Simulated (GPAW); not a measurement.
CuI (P4/nmm), treated twice.

```
Cu I
1.0
     4.09020    0.00000    0.00000
     0.00000    4.09020    0.00000
     0.00000    0.00000    6.55146
Cu I
2 2
Direct
  0.50000 0.50000 0.00000
  0.00000 0.00000 0.00000
  0.50000 0.00000 0.25697
  0.00000 0.50000 0.74303
```

The cell and positions are those that the Materials Project relaxed with its own functionals (PBE, PBE+U or r2SCAN), kept fixed. This is not the form that CuI usually takes at ambient conditions. Spin-orbit coupling is left out unless a run names it.

The first (GPAW, G0W0 on LDA, PAW, 4×4×2 mesh, 115 bands, screening to 60 eV, Godby-Needs plasmon pole) moved the gap on the mesh from 1.41 eV to 2.87 eV.

Q: What gap does the second give (GPAW, one-shot Hartree-Fock on LDA, PAW, 4×4×2 mesh, static)?

11.00 eV, that is +8.14 eV from the first. Without screening, exchange opens the gap far too much.

The 4×4×2 mesh is coarse for this cell, which bears on the long-range parts of exchange and screening.

Wall times in the study that this comes from, which may hold more runs than are used here (GPAW, CuI, 4 atoms, cutoff 600 eV), all on 4 MPI ranks of Arm Neoverse V2, shared host:

| run | level | k-mesh | bands | screening cutoff | frequencies | wall time |
| --- | --- | --- | --- | --- | --- | --- |
| SCF | LDA | 6×6×4 | – | – | – | 12 s |
| states at fixed density | LDA | 4×4×2 | 258 | – | – | 2.2 min |
| G0W0 | LDA | 4×4×2 | 115 | 60 eV | plasmon pole | 39 s |
| hybrid levels | Hartree-Fock on LDA | 4×4×2 | – | – | – | 2.6 s |

Each time is that of one step. Some steps read the files of earlier runs, which need not all be listed here.

[Paths, hosts, dates, memory and timing lines, banners, echoed tables and standing remarks are left out of the program output.]

[Logs are printed without paths, hosts, clocks, repeated set-up lines and the standing remarks that a program may print on its own settings, such as how far it seeks lower states.]

[Runs of the session that timed out or met a known fault of the program may be left out.]

[Hosts, paths, dates, database ids (printed as entryN), source tags and the programs' standing remarks are cut or masked in the printed files.]
